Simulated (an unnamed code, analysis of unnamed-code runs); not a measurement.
# The vacancy V_S in MgS (Fm-3m) at charge +1

Aim: the structure, spin and electronic states of V_S in MgS (Fm-3m) with charge +1. The model is a cell of 54 host atoms with 1 S taken out.

Calculated with the unnamed code; plane-wave PAW DFT, r2SCAN; relaxation and single points of a defect supercell at fixed charge in a uniform background.

## Step 1: Starting point

The cell holds 53 atoms: 27 Mg and 26 S. Its edges and angles: a = 11.039 Å, b = 11.039 Å, c = 11.039 Å, α = 60.0°, β = 60.0°, γ = 60.0°. It derives from MgS (space group Fm-3m). Nearest the centre at fractional (0.500, 0.500, 0.500): Mg28 at 2.60 Å, Mg32 at 2.60 Å, Mg44 at 2.60 Å, Mg34 at 2.60 Å, Mg50 at 2.60 Å, Mg46 at 2.60 Å, S12 at 3.68 Å, S16 at 3.68 Å. The cell carries charge +1.

As a file:

```xyz
53
Lattice="0.0000 7.8056 7.8056 7.8056 0.0000 7.8056 7.8056 7.8056 0.0000" Properties=species:S:1:pos:R:3 pbc="T T T"
Mg    0.0000    0.0000    0.0000
S     2.6019    2.6019    2.6019
Mg    2.6019    2.6019    0.0000
S     5.2037    5.2037    2.6019
Mg    5.2037    5.2037    0.0000
S     7.8056    7.8056    2.6019
Mg    2.6019    0.0000    2.6019
S     5.2037    2.6019    5.2037
Mg    5.2037    2.6019    2.6019
S     7.8056    5.2037    5.2037
Mg    7.8056    5.2037    2.6019
S    10.4074    7.8056    5.2037
Mg    5.2037    0.0000    5.2037
S     7.8056    2.6019    7.8056
Mg    7.8056    2.6019    5.2037
S    10.4074    5.2037    7.8056
Mg   10.4074    5.2037    5.2037
S    13.0093    7.8056    7.8056
Mg    0.0000    2.6019    2.6019
S     2.6019    5.2037    5.2037
Mg    2.6019    5.2037    2.6019
S     5.2037    7.8056    5.2037
Mg    5.2037    7.8056    2.6019
S     7.8056   10.4074    5.2037
Mg    2.6019    2.6019    5.2037
S     5.2037    5.2037    7.8056
Mg    5.2037    5.2037    5.2037
Mg    7.8056    7.8056    5.2037
S    10.4074   10.4074    7.8056
Mg    5.2037    2.6019    7.8056
S     7.8056    5.2037   10.4074
Mg    7.8056    5.2037    7.8056
S    10.4074    7.8056   10.4074
Mg   10.4074    7.8056    7.8056
S    13.0093   10.4074   10.4074
Mg    0.0000    5.2037    5.2037
S     2.6019    7.8056    7.8056
Mg    2.6019    7.8056    5.2037
S     5.2037   10.4074    7.8056
Mg    5.2037   10.4074    5.2037
S     7.8056   13.0093    7.8056
Mg    2.6019    5.2037    7.8056
S     5.2037    7.8056   10.4074
Mg    5.2037    7.8056    7.8056
S     7.8056   10.4074   10.4074
Mg    7.8056   10.4074    7.8056
S    10.4074   13.0093   10.4074
Mg    5.2037    5.2037   10.4074
S     7.8056    7.8056   13.0093
Mg    7.8056    7.8056   10.4074
S    10.4074   10.4074   13.0093
Mg   10.4074   10.4074   10.4074
S    13.0093   13.0093   13.0093
```

The host's dielectric constants go in as inputs: 5.53 for the electrons alone, 14.81 with the ions, from a response run on this crystal (DFPT, PBEsol) at that run's own cell.

The cell's shortest repeat is 11.0 Å.

The run is spin-polarised, with the moment locked to 1 μB.

## Step 2: Relaxation, r2SCAN

Each atom starts 0.05 Å or so off its site in a random direction: a symmetric start keeps its symmetry, and would miss off-centre moves and Jahn–Teller distortions. Forces are taken at the zone centre alone. The cell holds 1 electron fewer than the neutral one, with a uniform background that keeps it neutral on the whole. The electron count is odd, so at least one spin is unpaired; this run locks the moment at 1 μB.

The input, qp1_M1.relax_smeared/input.yaml:

```yaml
crystal:
  lattice:
    - [0.0, 2.60185503, 2.60185503]
    - [2.60185503, 0.0, 2.60185503]
    - [2.60185503, 2.60185503, 0.0]
  atoms:
    - { symbol: Mg, position: [0.0, 0.0, 0.0] }
    - { symbol: S, position: [0.5, 0.5, 0.5] }
  supercell: [3, 3, 3]
  defects: [{ vacancy: 27 }]
total_charge: 1
basis:
  ecutwfc: 500
  xc_grid: 2
hamiltonian:
  xc: r2scan
kpoints:
  mp_grid: { grid: [1, 1, 1] }
magnetization:
  spin_polarized: true
  initial_magnetization: 1
  spin_locking: { lock_magnetization: hard }
scf:
  occupations: { method: fermi_dirac, width: 0.01 }
  max_iter: 100
output:
  forces: true
  charged_corrections: { epsilon: 5.53, static_epsilon: 14.81 }
relax:
  f_tol: 0.01
  max_steps: 80
  random_displacement: { amplitude: 0.05, seed: 7 }
checkpoint:
  write: "../qp1_M1.relax_smeared.run"
  compress: false
  write_wavefunctions: true
  write_every: 100000
```

Launch:

```sh
dft run input.yaml --threads 4 --pin off --max-ram 7536MiB --backend cpu --events-out ev --progress --plain --runs-dir out
```

Numbers of over 12 decimals in the logs are rounded to 6 here.

The program printed:

```text
[... repeated set-up lines and file paths are left out, and long positions are rounded to six places ...]
Warning: This run holds its total moment fixed (magnetization.spin_locking.lock_magnetization: hard) and mixes its density by anderson or broyden (scf.mixing.algorithm, typed or taken by auto). [...]
Engine: dft, x86_64-unknown-linux-gnu
Pseudopotentials: kind: paw
Pseudopotential: Mg, paw, valence charge 10, recommended cutoff 500 eV (meta_gga), Mg.paw
Pseudopotential: S, paw, valence charge 6, recommended cutoff 500 eV (meta_gga), S.paw
Functional definition: r2SCAN
  parameter k0 = 0.174
  parameter k1 = 0.065
  parameter a1 = 4.9479
  exchange = r2scan_x(k0 = k0, k1 = k1, a1 = a1)
  correlation = r2scan_c
Crystal: 53 atoms, lattice volume = 951.137 Å³
Basis set: ecut = 500 eV, 24045 PW (Γ), exchange–correlation on 162×162×162 points (8 copies of the dense FFT grid, shifted against one another)
Bands: 266, of which v1, the nominal top of the filled ones, is band 213 counted from 1 (212 counted from 0)
Symmetry: 1 space group operations
k-points: 1
Non-local potential: Mg, projectors of the file, l = 0: 3, l = 1: 2, l = 2: 1
Non-local potential: S, projectors of the file, l = 0: 2, l = 1: 2, l = 2: 2
PAW form: soft (Blöchl's): semilocal exchange-correlation on the pseudo side does not see the compensation charge
PAW frozen core: Mg, regenerated for the run's functional (the file was generated under x = pbe(κ = 0.804, μ = 0.219515), c = pbe(β = 0.066725))
PAW frozen core: S, regenerated for the run's functional (the file was generated under x = pbe(κ = 0.804, μ = 0.219515), c = pbe(β = 0.066725))
PAW one-centre angular grid: Mg, 302 points (default); XC on 224 Gauss nodes
PAW one-centre angular grid: S, 302 points (default); XC on 160 Gauss nodes
Initial density: superposition of atomic densities (chi_scale 0.1, normalization cell, long waves kept (reshape's long-wave potential 0.16 eV rms))
Starting moments: Σ|m| = 1 μB on 53 of 53 sites
Initial wavefunctions: pseudopotential atomic-orbital guess
Functional: x = r2scan, c = r2scan; τ floored in thin density (d = 2e-4 eV/Å³)
iter 1 solved again at ethr=2.96e-3 eV; its pass at ethr=3.10e-3 eV (dr2=1.26e1 eV) is discarded
SCF iter   1: F=—  HF=-75645.856724 eV  |F-HF|=—  |Δ(HF+E_count)|=         —  Δρ=2.41e-2 (↑2.14e-2 ↓2.41e-2)  dr2=1.27e1  dr2_τ=1.04e-1  dr2_m=4.47e-2  M=1.000 μB ∫|m|=1.027 μB  β_m=1.20  ethr=2.96e-3  ⟨swp⟩=12.0  Hψ=4648  notcnv=0
preconditioner: auto → Resta (q_TF=auto, 2.386 Å⁻¹)  ε∞=3.7  [insulator: Δε(μ)=1.341 eV  Ē_g=10.634 eV  σ=0.010 eV  W_gap=1.00  n_scr=228 (ndim 8)  ℏωp=17.4 eV  f_vac=0.000  D(μ)=0.00/eV (n_scr^D=0)  ε∞_Penn≈3.7]
spin=Collinear: Resta preconditioning applied to the charge; magnetization (m = ρ↑ − ρ↓) channel mixes plain (no charge-response kernel on spin).
SCF iter   2: F=—  HF=-75650.030529 eV  |F-HF|=—  |Δ(HF+E_count)|=    4.17e0  Δρ=1.60e-2 (↑1.60e-2 ↓1.56e-2)  dr2=6.65e0  dr2_τ=3.97e-2  dr2_m=1.12e-3  M=1.000 μB ∫|m|=1.109 μB  β_m=1.20  ethr=2.96e-3  ⟨swp⟩=3.0  Hψ=931  notcnv=0  κ⁻¹=1.0e0(r=1)
SCF iter   3: F=—  HF=-75652.414924 eV  |F-HF|=—  |Δ(HF+E_count)|=    2.38e0  Δρ=4.22e-3 (↑3.97e-3 ↓4.22e-3)  dr2=4.59e-1  dr2_τ=8.33e-3  dr2_m=6.04e-3  M=1.000 μB ∫|m|=1.135 μB  β_m=1.20  ethr=1.56e-3  ⟨swp⟩=3.5  Hψ=1059  notcnv=0  defer=49  κ⁻¹=4.2e-2(r=2)
SCF iter   4: F=—  HF=-75652.799501 eV  |F-HF|=—  |Δ(HF+E_count)|=   3.85e-1  Δρ=2.54e-3 (↑2.30e-3 ↓2.54e-3)  dr2=1.11e-1  dr2_τ=1.46e-3  dr2_m=9.84e-4  M=1.000 μB ∫|m|=1.115 μB  β_m=1.20  ethr=1.08e-4  ⟨swp⟩=3.0  Hψ=696  notcnv=0  defer=99  κ⁻¹=7.8e-3(r=3)
SCF iter   5: F=—  HF=-75652.821200 eV  |F-HF|=—  |Δ(HF+E_count)|=   2.17e-2  Δρ=9.55e-4 (↑9.55e-4 ↓7.94e-4)  dr2=1.63e-2  dr2_τ=1.43e-4  dr2_m=6.20e-4  M=1.000 μB ∫|m|=1.095 μB  β_m=1.20  ethr=2.62e-5  ⟨swp⟩=3.5  Hψ=875  notcnv=0  defer=99  κ⁻¹=2.7e-3(r=4)
SCF iter   6: F=—  HF=-75652.830219 eV  |F-HF|=—  |Δ(HF+E_count)|=   9.02e-3  Δρ=2.60e-4 (↑2.60e-4 ↓2.56e-4)  dr2=1.03e-3  dr2_τ=2.92e-5  dr2_m=1.76e-5  M=1.000 μB ∫|m|=1.094 μB  β_m=1.20  ethr=3.83e-6  ⟨swp⟩=3.0  Hψ=870  notcnv=0  defer=99  κ⁻¹=1.7e-4(r=5)
SCF iter   7: F=—  HF=-75652.831922 eV  |F-HF|=—  |Δ(HF+E_count)|=   1.70e-3  Δρ=1.51e-4 (↑1.51e-4 ↓1.51e-4)  dr2=3.46e-4  dr2_τ=1.07e-5  dr2_m=2.37e-6  M=1.000 μB ∫|m|=1.098 μB  β_m=1.20  ethr=2.42e-7  ⟨swp⟩=3.0  Hψ=966  notcnv=0  defer=99  κ⁻¹=2.3e-5(r=6)
SCF iter   8: F=—  HF=-75652.832646 eV  |F-HF|=—  |Δ(HF+E_count)|=   7.24e-4  Δρ=4.37e-5 (↑4.11e-5 ↓4.37e-5)  dr2=5.34e-5  dr2_τ=7.64e-7  dr2_m=1.21e-6  M=1.000 μB ∫|m|=1.098 μB  β_m=1.20  ethr=8.15e-8  ⟨swp⟩=2.5  Hψ=944  notcnv=0  defer=99  κ⁻¹=5.3e-6(r=7)
SCF iter   9: F=—  HF=-75652.832692 eV  |F-HF|=—  |Δ(HF+E_count)|=   4.59e-5  Δρ=2.48e-5 (↑2.47e-5 ↓2.48e-5)  dr2=1.75e-5  dr2_τ=1.64e-7  dr2_m=3.29e-8  M=1.000 μB ∫|m|=1.097 μB  β_m=1.20  ethr=1.26e-8  ⟨swp⟩=2.0  Hψ=853  notcnv=0  defer=99  κ⁻¹=1.5e-6(r=8)
SCF iter  10: F=—  HF=-75652.832696 eV  |F-HF|=—  |Δ(HF+E_count)|=   4.45e-6  Δρ=8.56e-6 (↑8.21e-6 ↓8.56e-6)  dr2=1.76e-6  dr2_τ=1.90e-8  dr2_m=8.09e-8  M=1.000 μB ∫|m|=1.096 μB  β_m=1.20  ethr=5.88e-10  ⟨swp⟩=1.5  Hψ=1605  notcnv=0  κ⁻¹=1.5e-7(r=8)
SCF iter  11: F=-75652.832698 eV  HF=-75652.832698 eV  |F-HF|=7.03e-7  |Δ(HF+E_count)|=   1.46e-6  Δρ=5.26e-6 (↑5.26e-6 ↓5.26e-6)  dr2=8.42e-7  dr2_τ=8.64e-9  dr2_m=4.68e-9  M=1.000 μB ∫|m|=1.097 μB  ethr=4.15e-10  ⟨swp⟩=4.0  Hψ=1176  notcnv=0
SCF 1 converged in 11 iterations: F = -75652.832698 eV  dr2 = 8.42e-7
  greatest PAW one-centre occupation: 1.000 electrons in one spin orbital (limit 2), on the Mg atom at site 16 (counted from 0), in its partial waves of l = 0
relax step   1: F+E_penalty+E_count = -75652.83269831 eV  Δ(F+E_penalty+E_count) = +0.000e0 eV  max|allowed force component| = 8.979e-1 eV/Å  Δτ_max = 0.0000 Å  (11 SCF iters, dr2 threshold 2.50e-6 eV, accepted)
[... the SCF cycles and remarks between the steps are left out from here to the last step ...]
relax step   2: F+E_penalty+E_count = -75653.44708315 eV  Δ(F+E_penalty+E_count) = -6.144e-1 eV  max|allowed force component| = 3.294e-1 eV/Å  Δτ_max = 0.1952 Å  (8 SCF iters, dr2 threshold 5.04e-5 eV, accepted)
relax step   3: F+E_penalty+E_count = -75653.58407446 eV  Δ(F+E_penalty+E_count) = -1.370e-1 eV  max|allowed force component| = 1.434e-2 eV/Å  Δτ_max = 0.0589 Å  (8 SCF iters, dr2 threshold 6.78e-6 eV, accepted)
relax step   4: F+E_penalty+E_count = -75653.58407476 eV  Δ(F+E_penalty+E_count) = -2.976e-7 eV  max|allowed force component| = 1.471e-2 eV/Å  Δτ_max = 0.0000 Å  (4 SCF iters, accepted)
SCF iter   1: F=—  HF=-75653.583415 eV  |F-HF|=—  |Δ(HF+E_count)|=         —  Δρ=9.26e-5 (↑8.07e-5 ↓9.26e-5)  dr2=2.74e-4  dr2_τ=1.18e-4  dr2_m=5.69e-7  M=1.000 μB ∫|m|=1.089 μB  β_m=1.20  ethr=5.29e-7  ⟨swp⟩=6.0  Hψ=1432  notcnv=0  defer=90
SCF iter   2: F=—  HF=-75653.583651 eV  |F-HF|=—  |Δ(HF+E_count)|=   2.35e-4  Δρ=6.38e-5 (↑6.38e-5 ↓6.20e-5)  dr2=1.25e-4  dr2_τ=1.17e-6  dr2_m=2.79e-8  M=1.000 μB ∫|m|=1.089 μB  β_m=1.20  ethr=6.44e-8  ⟨swp⟩=2.0  Hψ=1038  notcnv=0  defer=90  κ⁻¹=1.0e0(r=1)
SCF iter   3: F=—  HF=-75653.583636 eV  |F-HF|=—  |Δ(HF+E_count)|=   1.48e-5  Δρ=3.03e-5 (↑2.82e-5 ↓3.03e-5)  dr2=2.28e-5  dr2_τ=2.45e-7  dr2_m=3.93e-8  M=1.000 μB ∫|m|=1.089 μB  β_m=1.20  ethr=2.93e-8  ⟨swp⟩=2.0  Hψ=829  notcnv=0  defer=90  κ⁻¹=2.1e-1(r=2)
SCF iter   4: F=—  HF=-75653.584293 eV  |F-HF|=—  |Δ(HF+E_count)|=   6.57e-4  Δρ=9.77e-6 (↑9.77e-6 ↓9.59e-6)  dr2=3.35e-6  dr2_τ=1.74e-8  dr2_m=8.87e-9  M=1.000 μB ∫|m|=1.089 μB  β_m=1.20  ethr=5.37e-9  ⟨swp⟩=2.0  Hψ=863  notcnv=0  defer=90  κ⁻¹=3.9e-3(r=3)
SCF iter   5: F=—  HF=-75653.584294 eV  |F-HF|=—  |Δ(HF+E_count)|=   1.32e-6  Δρ=4.46e-6 (↑4.46e-6 ↓3.00e-6)  dr2=4.26e-7  dr2_τ=1.91e-9  dr2_m=3.06e-8  M=1.000 μB ∫|m|=1.090 μB  β_m=1.20  ethr=7.89e-10  ⟨swp⟩=2.0  Hψ=863  notcnv=0  defer=90  κ⁻¹=1.6e-3(r=4)
SCF iter   6: F=—  HF=-75653.584295 eV  |F-HF|=—  |Δ(HF+E_count)|=   2.03e-7  Δρ=2.20e-6 (↑1.81e-6 ↓2.20e-6)  dr2=1.22e-7  dr2_τ=9.66e-10  dr2_m=1.05e-9  M=1.000 μB ∫|m|=1.090 μB  β_m=1.20  ethr=2.35e-11  ⟨swp⟩=3.5  Hψ=1390  notcnv=0  κ⁻¹=2.0e-4(r=5)
SCF iter   7: F=-75653.584295 eV  HF=-75653.584295 eV  |F-HF|=4.53e-9  |Δ(HF+E_count)|=   2.79e-8  Δρ=7.16e-7 (↑6.91e-7 ↓7.16e-7)  dr2=2.13e-8  dr2_τ=1.60e-10  dr2_m=3.86e-10  M=1.000 μB ∫|m|=1.090 μB  ethr=2.35e-11  ⟨swp⟩=3.5  Hψ=1337  notcnv=0
SCF 5 converged in 7 iterations: F = -75653.584295 eV  dr2 = 2.13e-8
relax step   5: F+E_penalty+E_count = -75653.58429469 eV  Δ(F+E_penalty+E_count) = -2.199e-4 eV  max|allowed force component| = 8.302e-4 eV/Å  Δτ_max = 0.0035 Å  (7 SCF iters, accepted)
NSCF: frozen V_eff on 1 k-points
the band table was solved once a step of the walk had ended and its energy, with any forces and stress, was formed, with the checks that follow a solve (2094 applications of the Hamiltonian). They found nothing against the state; [...]
iter 1 solved again at ethr=5.03e-12 eV; its pass at ethr=3.10e-3 eV (dr2=2.14e-8 eV) is discarded
SCF iter   1: F=—  HF=-75653.584295 eV  |F-HF|=—  |Δ(HF+E_count)|=         —  Δρ=7.16e-7 (↑6.91e-7 ↓7.16e-7)  dr2=2.13e-8  dr2_τ=1.60e-10  dr2_m=3.81e-10  M=1.000 μB ∫|m|=1.090 μB  β_m=1.20  ethr=5.03e-12  ⟨swp⟩=1.0  Hψ=1476  notcnv=0
SCF iter   2: F=-75653.584295 eV  HF=-75653.584295 eV  |F-HF|=1.18e-9  |Δ(HF+E_count)|=   5.62e-9  Δρ=5.15e-7 (↑5.07e-7 ↓5.15e-7)  dr2=1.34e-8  dr2_τ=6.85e-11  dr2_m=1.13e-11  M=1.000 μB ∫|m|=1.090 μB  ethr=5.02e-12  ⟨swp⟩=3.0  Hψ=1045  notcnv=0
SCF 6 converged in 2 iterations: F = -75653.584295 eV  dr2 = 1.34e-8
NSCF: frozen V_eff on 1 k-points
the band table was solved once a step of the walk had ended and its energy, with any forces and stress, was formed, with the checks that follow a solve (1600 applications of the Hamiltonian). They found nothing against the state; [...]
SCF converged after 2 iterations
Stability not checked: this state was not tested for a lower state beside it, because the mixer in use, unlike msr1, does not test its closes by its own steps (another_mixer; see scf.mixing.algorithm and scf.lower_state_search)
Magnetization: 1.0000 μB (213.0000 up, 212.0000 down)
Absolute magnetization: 1.0897 μB (∫|ρ↑−ρ↓|, with the PAW one-centre terms)
Spin contamination: 0.0024 ħ² per cell (⟨S²⟩ above its minimum at these occupations)
Per-site moments (μB) at R_I (Å): [(-6.832198842816945e-6, 1.063974), (0.000623063, 1.072115), (0.00270855, 1.072107), [... 50 left out ...]
Free energy (F): -75653.584295 eV
Harris-Foulkes:  -75653.584295 eV  (|F-HF|=1.18e-9)
Internal energy: -75653.584295 eV  (E = F + TS)
E sigma→0 (E₀):  -75653.584295 eV
Fermi energy:    7.766167 (↑ 8.829059, ↓ 7.168334) eV
--- Per-component energies (eV) ---
  E_band       = -9516.516958
  E_kinetic    = 4890.662936
  E_local      = -45586.139686  (includes V_loc(G=0)·N_el)
  E_nonlocal   = 3304.549718
  E_hartree    = 16297.761563
  E_xc         = -3160.614907
  E_vxc        = -3574.136088  (∫ρ·V_xc dr)
  E_paw        = -23860.924580  (= ΣΔE_a)
  E_vpaw       = -1330.745230  (= ΣTr[D̂ρ^β])
  E_aug_tail   = -0.000034  (compensation charges beyond the density's cutoff)
  E_vtau       = 183.765841  (kinetic-family band-sum trace: ∫τ·v_τ [+ j·A + Jᵃ·Aᵃ] dr)
  E_ewald      = -27535.317749
  E_core_change = -3.561556  (= ΣΔE_core)
  E_smearing   = -0.000000  (= −TS)
  E_closure    = -0.000000  (closes the sum)
  E_deformation_potential = 13.248498  (in the stress; not in F)
  Σ components = -75653.584295   (vs F -75653.584295, Δ=0.00e0)
--- Forces (eV/Å), atoms counted from 1 ---
  atom   1  Mg    -0.00025121     0.00041804     0.00005511
  atom   2  S     -0.00010515     0.00043648     0.00035968
  [... 7 atoms left out ...]
  atom  10  S     -0.00022312     0.00042487     0.00028438
  [... 1 atom left out ...]
  atom  12  S     -0.00038362     0.00043006     0.00065470
  [... 3 atoms left out ...]
  atom  16  S     -0.00021345     0.00015834     0.00020419
  [... 7 atoms left out ...]
  atom  24  S     -0.00019132     0.00012721    -0.00003806
  [... 3 atoms left out ...]
  atom  28  Mg    -0.00014450     0.00035102    -0.00064577
  [... 3 atoms left out ...]
  atom  32  Mg    -0.00057726     0.00000425     0.00022187
  [... 1 atom left out ...]
  atom  34  Mg     0.00009220     0.00043255     0.00018107
  [... 9 atoms left out ...]
  atom  44  Mg    -0.00029295     0.00044819     0.00021326
  [... 1 atom left out ...]
  atom  46  Mg    -0.00057887     0.00023649     0.00022448
  [... 3 atoms left out ...]
  atom  50  Mg    -0.00030117     0.00021526    -0.00005337
  [... 3 atoms left out ...]
  max |Σ_I F_I| component: 1.92e-2 eV/Å
--- Charged-cell corrections in eV (Makov–Payne, q = +1.000 e, ε = 14.810) ---
  F (periodic)     = -75653.584295  (uncorrected; the corrections below are reported, never added to it)
  E_corr1          = +0.142777  (monopole, q²α_M/2εL)
  F Makov-Payne    = -75653.441518  (F + E_corr1; no measured alignment; for a localised charge, not one spread in a band: unchecked)
  no potential alignment in this run, which stands beside a crystal: run the host's input off dft write-host-input, and read the two finished runs by dft place-levels (neither reads a slab, a wire or a sheet, whose cell leaves a vacuum)
--- Band table (eV) ---
  k-point 0 ↑: bands = ["-71.6837", "-71.6837", "-71.6837", "-71.6833", [... 258 left out ...] "14.0202", "14.1714", "14.1716", "14.3543"]
  k-point 0 ↓: bands = ["-71.6791", "-71.6791", "-71.6791", "-71.6787", [... 258 left out ...] "14.0343", "14.2029", "14.2030", "14.3597"]
--- Relaxed structure (5 steps of the walk, 5 accepted, 0 SCFs on fresh bases) ---
  F+E_penalty+E_count = -75653.58429469 eV   max|allowed force component| = 8.302e-4 eV/Å
  atoms:
    - { symbol: Mg, position: [-0.000838, 0.000539, 7.295649225840201e-5] }
    - { symbol: S, position: [0.165712, 0.166975, 0.166573] }
    [... 7 atoms left out ...]
    - { symbol: S, position: [0.169360, 0.500500, 0.500076] }
    [... 1 atom left out ...]
    - { symbol: S, position: [0.169350, 0.500495, 0.829933] }
    [... 3 atoms left out ...]
    - { symbol: S, position: [0.169365, 0.830336, 0.500084] }
    [... 7 atoms left out ...]
    - { symbol: S, position: [0.499201, 0.170656, 0.829919] }
    [... 3 atoms left out ...]
    - { symbol: Mg, position: [0.325101, 0.326430, 0.674160] }
    [... 3 atoms left out ...]
    - { symbol: Mg, position: [0.325068, 0.674623, 0.325984] }
    [... 1 atom left out ...]
    - { symbol: Mg, position: [0.325077, 0.674616, 0.674180] }
    [... 9 atoms left out ...]
    - { symbol: Mg, position: [0.673244, 0.326449, 0.326014] }
    [... 1 atom left out ...]
    - { symbol: Mg, position: [0.673235, 0.326459, 0.674150] }
    [... 3 atoms left out ...]
    - { symbol: Mg, position: [0.673269, 0.674603, 0.325995] }
    [... 3 atoms left out ...]
```

The job ended after 58 s (4 threads of Intel Xeon 6975P-C (Granite Rapids), shared host; peak memory 2.5 GiB).

The steps of the relaxation:

```csv
step,energy less that of the first step (eV),largest force component (eV/Å)
1,0.0000,0.8979
2,-0.6144,0.3294
3,-0.7514,0.0143
4,-0.7514,0.0147
5,-0.7516,0.0008
```

The atoms that moved most (Å, from the sites as typed, ahead of the random displacement, the mean shift of all atoms taken out):

```csv
atom,dx,dy,dz,length
Mg32,0.000,-0.116,0.000,0.116
Mg34,0.116,0.000,0.000,0.116
Mg28,0.000,0.000,-0.116,0.116
Mg50,0.000,0.000,0.116,0.116
Mg44,-0.115,0.000,0.000,0.115
Mg46,0.000,0.115,0.000,0.115
S43,0.027,0.000,-0.027,0.039
S45,0.000,-0.027,-0.027,0.039
```

The largest force component ends at 0.0008 eV/Å, within the tolerance of 0.01 eV/Å. The energy fell by 0.75 eV, counted from the randomly displaced start.

Neighbours of the ideal centre at the end:

```csv
atom,distance (Å)
Mg46,2.712
Mg44,2.713
Mg50,2.715
Mg28,2.720
Mg34,2.723
Mg32,2.724
S39,3.634
S45,3.635
S43,3.636
S24,3.639
S22,3.640
S29,3.640
S26,3.642
S33,3.643
S31,3.643
S12,3.646
```

(Continued in part 2 of 2.)

[Logs are printed without paths, hosts, clocks, repeated set-up lines and the standing remarks that a program may print on its own settings, such as how far it seeks lower states.]

[Hosts, paths, dates, database ids (printed as entryN), source tags and the programs' standing remarks are cut or masked in the printed files.]

[A defect's name tells the site on which it was built; relaxed atoms can leave that site.]

[For some hosts the program warned that the k-mesh of the response run may be too coarse for force constants and the static dielectric constant; such warnings are not shown here.]
